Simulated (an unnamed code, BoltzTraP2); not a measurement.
**RbCl: deformation potentials from strained cells**

Wanted: volume and shear deformation potentials of RbCl, with elastic constants from the same runs. The cell was relaxed beforehand at this level; its volume lies 11.1 % under that of the starting entry.

Method: DFT LDA, scalar-relativistic, plane waves, PAW, in the unnamed code.

## Step 1: Starting point

It takes space group Pm-3m (No. 221, cubic). Conventional cell: a = 3.785 Å, b = 3.785 Å, c = 3.785 Å, α = 90.00°, β = 90.00°, γ = 90.00°. Rb has 8 Cl at 3.28 Å nearest. Nearest to Cl lie 8 Rb at 3.28 Å. Farther neighbours and most contacts between anions are not listed.

## Step 2: Tighter thresholds

The runs that follow take small differences, which need a base closer to rest than an ordinary relaxation gives.

input.yaml

```yaml
crystal:
  lattice:
    - [3.7846844794, 0.0, 0.0]
    - [0.0, 3.7846844794, 0.0]
    - [0.0, 0.0, 3.7846844794]
  atoms:
    - { symbol: Rb, position: [0.0, 0.0, 0.0] }
    - { symbol: Cl, position: [0.5, 0.5, 0.5] }
kpoints:
  mp_grid: { grid: [6, 6, 6] }
hamiltonian:
  xc: lda
scf:
  occupations: { method: fixed }
output:
  forces: true
  stress: true
  eigenvalues: true
relax:
  adjacent_minimum: "off"
  f_tol: 0.001
  max_steps: 60
  cell: { stress_tol: 0.01 }
```

Run with:

```console
$ dft run input.yaml --threads 2 --pin off --max-ram 5120MiB --backend cpu --events-out ev --progress --plain --runs-dir out
```

Numbers of over 12 decimals in the logs are rounded to 6 here.

What it wrote:

```text
Engine: dft, aarch64-unknown-linux-gnu
Pseudopotentials: kind: paw
Pseudopotential: Rb, paw, valence charge 9, recommended cutoff 420 eV (normal), Rb.paw
Pseudopotential: Cl, paw, valence charge 7, recommended cutoff 420 eV (normal), Cl.paw
Functional definition: SPW92
  exchange = slater_x
  correlation = pw_c
Crystal: 2 atoms, lattice volume = 54.211 Å³
Basis set: ecut = 420 eV, 1021 PW (Γ)
[...]
--- Relaxed structure (1 steps of the walk, 1 accepted, 1 SCFs on fresh bases) ---
  F+E_penalty+E_count = -4218.75142555 eV   max|allowed force component| = 5.588e-31 eV/Å   (the final SCF, on the basis selected at the relaxed cell)
  cell:  # Å, volume = 54.2112 Å³
    - [3.7846844794, 0.0, 0.0]
    - [0.0, 3.7846844794, 0.0]
    - [0.0, 0.0, 3.7846844794]
  atoms:
    - { symbol: Rb, position: [0.0, 0.0, 0.0] }
    - { symbol: Cl, position: [0.5, 0.5, 0.5] }
[key lines of the parts left out:]
SCF converged after 5 iterations
Free energy (F): -4218.751426 eV
Fermi energy:    3.373320 eV
P = ⅓ Tr σ = 0.0077 GPa (0.077 kbar)
```

It took 1 s on 2 threads of Arm Neoverse V2, shared host; peak memory 0.28 GiB.

Little changed from the start: no atom moved by 0.005 Å and no cell edge by 0.1 %.

Numbers from this step:

- free energy: -4218.7514 eV
- pressure: 0.007741 GPa
- energy per atom: -2109.3757 eV
- volume per atom: 27.11 Å³
- VBM k: 0, -0.5, -0.5
- CBM k: 0, 0, 0
- gap on the ground-state mesh: 5.103 eV
- direct gap on the ground-state mesh: 5.175 eV

## Step 3: Effective masses

Central differences along 13 directions give the curvature at each extremum. Two step lengths are used, which the caption names.

input.yaml, the sections that differ from step 2:

```yaml
scf:
  occupations: { method: gaussian, width: 0.01 }
  n_extra_bands: 8
output:
  eigenvalues: true
  eigenstates:
    kpoints:
      - [0.0, 0.0, 0.0]
      - [0.00481881, 0.0, 0.0]
      - [0.0, 0.00481881, 0.0]
      - [0.0, 0.0, 0.00481881]
      - [0.003407413, 0.003407413, 0.0]
      - [0.003407413, -0.003407413, 0.0]
      - [0.003407413, 0.0, 0.003407413]
      - [0.003407413, 0.0, -0.003407413]
      [... 204 more points cut here ...]
checkpoint:
  read: start.run
  write: ck
  compress: false
  write_wavefunctions: false
  write_every: 100000
# crystal, kpoints, hamiltonian: as in step 2
# relax: removed
```

What it wrote:

```text
[...]
Crystal: 2 atoms, lattice volume = 54.211 Å³
Basis set: ecut = 420 eV, 1021 PW (Γ)
Bands: 16, of which v1, the nominal top of the filled ones, is band 8 counted from 1 (7 counted from 0)
Symmetry: 48 space group operations
[...]
k-points: 20 of 216
[...]
--- Band table (eV; the first three rows and the last of 20) ---
  k-point 0: bands = [... 4 lower, -4.7975, 3.3015, 3.3015, 3.3015, 8.4765, 9.1777, 9.1777, 14.5799, ... 4 higher]
  k-point 1: bands = [... 4 lower, -4.7694, 2.7377, 3.2538, 3.2538, 9.2266, 9.4251, 9.9217, 14.4002, ... 4 higher]
  k-point 2: bands = [... 4 lower, -4.7122, 1.8569, 3.1542, 3.1542, 10.1132, 10.7764, 11.4639, 13.9687, ... 4 higher]
  k-point 19: bands = [... 4 lower, -5.2562, 1.8056, 1.8056, 1.8056, 13.2524, 13.2524, 13.2524, 13.5354, ... 4 higher]
[key lines of the parts left out:]
SCF converged after 2 iterations
Free energy (F): -4218.751426 eV
Fermi energy:    5.924924 eV
```

It took 3.4 s on 2 threads; peak memory 0.32 GiB.

This step gave:

```
gap                             : 5.103 eV
least direct gap at the extrema : 5.175 eV
```

Principal masses from central differences at 0.008 and 0.03 1/Å; none where several bands meet, where no mass tensor could be fitted or where the gap at the point is too small for a parabola. Band extrema:

```
      band  point  k1    k2    k3  valleys in the zone  degeneracy  E - E_VBM (eV)  direct gap there (eV)  m1 (m_e)  m2 (m_e)  m3 (m_e)  DOS mass of one valley (m_e)  conductivity mass (m_e)  non-parabolicity (1/eV)
conduction      Γ   0     0     0                    1           1           5.103                  5.175      0.34      0.34      0.34                          0.34                     0.34                        -
conduction      M   0  -0.5  -0.5                    3           1           5.944                  5.944     0.378     0.603     0.603                         0.516                    0.503                        -
   valence      M   0  -0.5  -0.5                    3           1               0                  5.944     0.515      3.66      3.66                           1.9                      1.2                        -
   valence      Γ   0     0     0                    1           3         -0.0719                  5.175         -         -         -                             -                        -                        -
```

The refined gap is 5.103 eV, within a few meV of the value on the ground-state mesh.

## Step 4: Strained cell: uniform, +0.5 %

Uniform scaling of the cell gives the volume potentials and the stiffness against it.

The cell differs from the one that the last finished run ended in (a 3.785 → 3.804 Å, b 3.785 → 3.804 Å, c 3.785 → 3.804 Å).

input.yaml

```yaml
crystal:
  lattice:
    - [3.8036079018, 0.0, 0.0]
    - [0.0, 3.8036079018, 0.0]
    - [0.0, 0.0, 3.8036079018]
  atoms:
    - { symbol: Rb, position: [0.0, 0.0, 0.0] }
    - { symbol: Cl, position: [0.5, 0.5, 0.5] }
kpoints:
  mp_grid: { grid: [6, 6, 6] }
hamiltonian:
  xc: lda
scf:
  occupations: { method: gaussian, width: 0.01 }
  n_extra_bands: 6
output:
  forces: true
  stress: true
  eigenvalues: true
  eigenstates:
    kpoints: [[0.0, 0.0, 0.0], [0.0, 0.5, 0.5], [0.5, 0.0, 0.5], [0.5, 0.5, 0.0]]
  write_potential: true
  volumetric_format: npy
```

What it wrote:

```text
[...]
Crystal: 2 atoms, lattice volume = 55.028 Å³
Basis set: ecut = 420 eV, 1045 PW (Γ)
Bands: 14, of which v1, the nominal top of the filled ones, is band 8 counted from 1 (7 counted from 0)
Symmetry: 48 space group operations
[...]
k-points: 20 of 216
[...]
k-point 0: bands = [... 4 lower, -4.9623, 3.1578, 3.1578, 3.1578, 8.2564, 9.0574, 9.0574, 14.3937, ... 2 higher]
  k-point 1: bands = [... 4 lower, -4.9357, 2.6070, 3.1131, 3.1131, 8.9972, 9.3017, 9.7826, 14.2133, ... 2 higher]
  k-point 2: bands = [... 4 lower, -4.8815, 1.7463, 3.0197, 3.0197, 9.9800, 10.5313, 11.2808, 13.8121, ... 2 higher]
  k-point 19: bands = [... 4 lower, -5.4048, 1.7067, 1.7067, 1.7067, 13.0377, 13.0377, 13.0377, 13.3125, ... 2 higher]
[key lines of the parts left out:]
SCF converged after 6 iterations
Free energy (F): -4218.750464 eV
Fermi energy:    5.745120 eV
P = ⅓ Tr σ = -0.3796 GPa (-3.796 kbar)
```

The job ended after 0.73 s (2 threads; peak memory 0.31 GiB).

From the run's Fermi level; bands 1 to 8 are filled. Levels at the listed points:

```
 k1   k2   k3  band 6 (eV)  band 7 (eV)  band 8 (eV)  band 9 (eV)  band 10 (eV)  band 11 (eV)
  0    0    0       -2.587       -2.587       -2.587        2.511         3.312         3.312
  0  0.5  0.5       -3.431       -3.431       -2.511        3.421         4.264         6.236
0.5    0  0.5       -3.431       -3.431       -2.511        3.421         4.264         6.236
0.5  0.5    0       -3.431       -3.431       -2.511        3.421         4.264         6.236
```

The pressure is -0.38 GPa.

The run ends at a pressure of -0.38 GPa.

## Step 5: Strained cell: uniform, -0.5 %

The same strain reversed: the difference of the two runs gives the linear term.

The cell differs from the one that the last finished run ended in (a 3.804 → 3.766 Å, b 3.804 → 3.766 Å, c 3.804 → 3.766 Å).

input.yaml: that of step 4 with these lines changed.

```diff
@@ -2,5 +2,5 @@
   lattice:
-    - [3.8036079018, 0.0, 0.0]
-    - [0.0, 3.8036079018, 0.0]
-    - [0.0, 0.0, 3.8036079018]
+    - [3.765761057, 0.0, 0.0]
+    - [0.0, 3.765761057, 0.0]
+    - [0.0, 0.0, 3.765761057]
   atoms:
```

What it wrote:

```text
[...]
Crystal: 2 atoms, lattice volume = 53.402 Å³
Basis set: ecut = 420 eV, 1021 PW (Γ)
Bands: 14, of which v1, the nominal top of the filled ones, is band 8 counted from 1 (7 counted from 0)
Symmetry: 48 space group operations
[...]
k-points: 20 of 216
[...]
k-point 0: bands = [... 4 lower, -4.6300, 3.4488, 3.4488, 3.4488, 8.7025, 9.3000, 9.3000, 14.7691, ... 2 higher]
  k-point 1: bands = [... 4 lower, -4.6004, 2.8717, 3.3980, 3.3980, 9.4615, 9.5506, 10.0637, 14.5901, ... 2 higher]
  k-point 2: bands = [... 4 lower, -4.5400, 1.9705, 3.2919, 3.2919, 10.2487, 11.0272, 11.6503, 14.1280, ... 2 higher]
  k-point 19: bands = [... 4 lower, -5.1056, 1.9067, 1.9067, 1.9067, 13.4715, 13.4715, 13.4715, 13.7629, ... 2 higher]
[key lines of the parts left out:]
SCF converged after 6 iterations
Free energy (F): -4218.750344 eV
Fermi energy:    6.109302 eV
P = ⅓ Tr σ = 0.4280 GPa (4.280 kbar)
```

It took 0.72 s on 2 threads; peak memory 0.31 GiB; 1.3 s of CPU time.

From the run's Fermi level; bands 1 to 8 are filled. Levels at the listed points:

```
 k1   k2   k3  band 6 (eV)  band 7 (eV)  band 8 (eV)  band 9 (eV)  band 10 (eV)  band 11 (eV)
  0    0    0        -2.66        -2.66        -2.66        2.593         3.191         3.191
  0  0.5  0.5       -3.525       -3.525       -2.593        3.363         4.221          6.18
0.5    0  0.5       -3.525       -3.525       -2.593        3.363         4.221          6.18
0.5  0.5    0       -3.525       -3.525       -2.593        3.363         4.221          6.18
```

The pressure is 0.43 GPa.

The run ends at a pressure of 0.43 GPa.

## Step 6: Strained cell: along z, +0.5 %

A stretch along z lowers the symmetry: it can split degenerate edges and shift valleys on the z axis against those on x and y.

The cell differs from the one that the last finished run ended in (a 3.766 → 3.785 Å, b 3.766 → 3.785 Å, c 3.766 → 3.804 Å).

input.yaml: that of step 5 with these lines changed.

```diff
@@ -2,5 +2,5 @@
   lattice:
-    - [3.765761057, 0.0, 0.0]
-    - [0.0, 3.765761057, 0.0]
-    - [0.0, 0.0, 3.765761057]
+    - [3.7846844794, 0.0, 0.0]
+    - [0.0, 3.7846844794, 0.0]
+    - [0.0, 0.0, 3.8036079018]
   atoms:
```

What it wrote:

```text
[...]
Crystal: 2 atoms, lattice volume = 54.482 Å³
Basis set: ecut = 420 eV, 1037 PW (Γ)
Bands: 14, of which v1, the nominal top of the filled ones, is band 8 counted from 1 (7 counted from 0)
Symmetry: 16 space group operations
[...]
k-points: 40 of 216
[...]
k-point 0: bands = [... 4 lower, -4.8490, 3.2373, 3.2614, 3.2614, 8.4022, 9.1271, 9.1482, 14.4997, ... 2 higher]
  k-point 1: bands = [... 4 lower, -4.8221, 2.6842, 3.2143, 3.2143, 9.1493, 9.3922, 9.8530, 14.3350, ... 2 higher]
  k-point 2: bands = [... 4 lower, -4.7673, 1.8189, 3.1162, 3.1162, 10.0691, 10.6879, 11.3717, 13.9087, ... 2 higher]
  k-point 39: bands = [... 4 lower, -5.2934, 1.7698, 1.7698, 1.7781, 13.1569, 13.1923, 13.1923, 13.4225, ... 2 higher]
[key lines of the parts left out:]
SCF converged after 6 iterations
Free energy (F): -4218.751218 eV
Fermi energy:    5.868296 eV
P = ⅓ Tr σ = -0.1247 GPa (-1.247 kbar)
```

Wall time 1.2 s (2 threads); peak memory 0.31 GiB; 2.1 s of CPU time.

From the run's Fermi level; bands 1 to 8 are filled. Levels at the listed points:

```
 k1   k2   k3  band 6 (eV)  band 7 (eV)  band 8 (eV)  band 9 (eV)  band 10 (eV)  band 11 (eV)
  0    0    0       -2.631       -2.607       -2.607        2.534         3.259          3.28
  0  0.5  0.5       -3.471       -3.458       -2.534        3.396         4.262         6.224
0.5    0  0.5       -3.471       -3.458       -2.534        3.396         4.262         6.224
0.5  0.5    0       -3.469       -3.469       -2.557        3.405         4.215         6.176
```

At this level the gap is 5.07 eV on the k-mesh of the self-consistent run, which can miss the band edges.

## Step 7: Strained cell: along z, -0.5 %

The opposite sign, so that central differences cancel the even orders.

The cell differs from the one that the last finished run ended in (c 3.804 → 3.766 Å).

input.yaml: that of step 6 with these lines changed.

```diff
@@ -4,3 +4,3 @@
     - [0.0, 3.7846844794, 0.0]
-    - [0.0, 0.0, 3.8036079018]
+    - [0.0, 0.0, 3.765761057]
   atoms:
```

What it wrote:

```text
[...]
Crystal: 2 atoms, lattice volume = 53.940 Å³
Basis set: ecut = 420 eV, 1021 PW (Γ)
Bands: 14, of which v1, the nominal top of the filled ones, is band 8 counted from 1 (7 counted from 0)
Symmetry: 16 space group operations
[...]
k-points: 40 of 216
[...]
k-point 0: bands = [... 4 lower, -4.7341, 3.3422, 3.3422, 3.3668, 8.5509, 9.2073, 9.2298, 14.6060, ... 2 higher]
  k-point 1: bands = [... 4 lower, -4.7167, 2.7921, 3.2940, 3.2940, 9.3039, 9.4582, 9.9923, 14.4660, ... 2 higher]
  k-point 2: bands = [... 4 lower, -4.6569, 1.8955, 3.1930, 3.1930, 10.1576, 10.8653, 11.5579, 14.0297, ... 2 higher]
  k-point 39: bands = [... 4 lower, -5.1998, 1.8335, 1.8421, 1.8421, 13.3128, 13.3128, 13.3495, 13.5913, ... 2 higher]
[key lines of the parts left out:]
SCF converged after 6 iterations
Free energy (F): -4218.751190 eV
Fermi energy:    5.993676 eV
P = ⅓ Tr σ = 0.1443 GPa (1.443 kbar)
```

It took 1.1 s on 2 threads; peak memory 0.31 GiB; 2.1 s of CPU time.

From the run's Fermi level; bands 1 to 8 are filled. Levels at the listed points:

```
 k1   k2   k3  band 6 (eV)  band 7 (eV)  band 8 (eV)  band 9 (eV)  band 10 (eV)  band 11 (eV)
  0    0    0       -2.651       -2.651       -2.627        2.557         3.214         3.236
  0  0.5  0.5        -3.51       -3.496       -2.581        3.378         4.212         6.162
0.5    0  0.5        -3.51       -3.496       -2.581        3.378         4.212         6.162
0.5  0.5    0       -3.498       -3.498       -2.557        3.369          4.26         6.232
```

The run ends at a pressure of 0.14 GPa.

## Step 8: Strained cell: shear along [111], +0.5 %

A shear along [111] gives the trigonal potential and C44.

The cell differs from the one that the last finished run ended in (c 3.766 → 3.785 Å, α 90.0 → 89.4°, β 90.0 → 89.4°, γ 90.0 → 89.4°).

input.yaml: that of step 7 with these lines changed.

```diff
@@ -2,5 +2,5 @@
   lattice:
-    - [3.7846844794, 0.0, 0.0]
-    - [0.0, 3.7846844794, 0.0]
-    - [0.0, 0.0, 3.765761057]
+    - [3.7846844794, 0.0189234224, 0.0189234224]
+    - [0.0189234224, 3.7846844794, 0.0189234224]
+    - [0.0189234224, 0.0189234224, 3.7846844794]
   atoms:
```

What it wrote:

```text
[...]
Crystal: 2 atoms, lattice volume = 54.207 Å³
Basis set: ecut = 420 eV, 1033 PW (Γ)
Bands: 14, of which v1, the nominal top of the filled ones, is band 8 counted from 1 (7 counted from 0)
Symmetry: 12 space group operations
[...]
k-points: 32 of 216
[...]
k-point 0: bands = [... 4 lower, -4.7870, 3.3005, 3.3028, 3.3028, 8.4769, 9.1791, 9.1791, 14.5332, ... 2 higher]
  k-point 1: bands = [... 4 lower, -4.7642, 2.7383, 3.2502, 3.2582, 9.2269, 9.4267, 9.9229, 14.3793, ... 2 higher]
  k-point 2: bands = [... 4 lower, -4.7079, 1.8575, 3.1408, 3.1678, 10.1153, 10.7760, 11.4641, 13.9625, ... 2 higher]
  k-point 31: bands = [... 4 lower, -5.2497, 1.8016, 1.8081, 1.8081, 13.1401, 13.3117, 13.3117, 13.4270, ... 2 higher]
[key lines of the parts left out:]
SCF converged after 6 iterations
Free energy (F): -4218.750785 eV
Fermi energy:    5.925409 eV
P = ⅓ Tr σ = 0.0210 GPa (0.210 kbar)
```

It took 0.98 s on 2 threads; peak memory 0.31 GiB; 1.8 s of CPU time.

(Part 1 of 2 ends here.)

[Launcher and loader lines and one remark on files are left out of these logs.]

[Logs are printed without paths, hosts, clocks, repeated set-up lines and the standing remarks that a program may print on its own settings, such as how far it seeks lower states.]

[Hosts, paths, dates, database ids (printed as entryN), source tags and the programs' standing remarks are cut or masked in the printed files.]
